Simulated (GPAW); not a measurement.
Computed results, one entry a study.

Core-hole calculation of the S K edge in Al2CdS4 (I-4). Symmetry: I-4, No. 82, tetragonal system. Conventional cell: a = 5.564 Å, b = 5.564 Å, c = 10.320 Å, α = 90.00°, β = 90.00°, γ = 90.00°. Nearest to Cd lie 4 S at 2.41 Å. S has 2 Al at 2.35 to 2.36 Å and 1 Cd at 2.41 Å nearest. Nearest to Al lie 4 S at 2.35 Å. Al has 4 S at 2.36 Å nearest. Farther neighbours and most contacts between anions are not listed. The calculation used X-ray absorption from dipole matrix elements to empty bands, plane-wave PAW LDA (and 1 further level or step) in GPAW 26.7.0, with absorber element S, edge K, core hole FCH, cutoff 430 eV, 4×4×4 k-mesh, smearing width 0.02 eV, charge keyword 0 e, hole distance 5.564 Å, k mesh spectrum 4×4×4, empty bands 98, core width tabulated 0.59 eV in one of its runs. The absorber and edge are S K, atom 2 of the ground-state input (counted from 1) and the surroundings are 1 Al at 2.35 Å, 1 Al at 2.36 Å and 1 Cd at 2.41 Å (distorted pyramidal, site symmetry 1). The highest intensity below 16 eV is 1.9 eV above the zero, height 2.10 and the photon energy of the zero, with the added terms is 2457.2 eV (raw 2474.0 eV; LDA puts this hole about 9 eV below PBE, itself good to a few eV). It took 5 runs, 2.3 min in all on 4 MPI ranks of Intel Xeon Platinum 8488C (Sapphire Rapids), shared host (the runs of this entry). The S K edge of atom 2, with 1 Al at 2.35 Å, 1 Al at 2.36 Å and 1 Cd at 2.41 Å (distorted pyramidal, site symmetry 1), has its highest intensity of the first 16 eV at 1.9 eV above the zero, near 2459 eV in photon energy (LDA puts this hole about 9 eV below PBE, itself good to a few eV), 2.1 times the mean level of the first 20 eV (Gaussian full width 0.9 eV up to 4 eV, rising linearly to 3.5 eV at 25 eV). The neutral-cell energy lies +1.1 eV from the charged-cell zero, a gap made of the charged-cell error and of where the added electron settles. The holes are only 5.6 Å apart, so the shape is probably not converged with cell size; no larger cell was run here. The mesh is coarse (0.32 Å⁻¹ between points), so small maxima may be mesh ripples. The structure is a published determination, not relaxed.

[Hosts, paths, dates, database ids (printed as entryN), source tags and the programs' standing remarks are cut or masked in the printed files.]

[Lists of maxima count a maximum above −3 eV only where it reaches 4 % of the highest in the window and stands out from its surroundings by 2 % of it (1.5 % where it reaches 55 %); shoulders and weaker maxima are passed over, and of the rest the first, up to two pre-edge ones and the few strongest are named.]
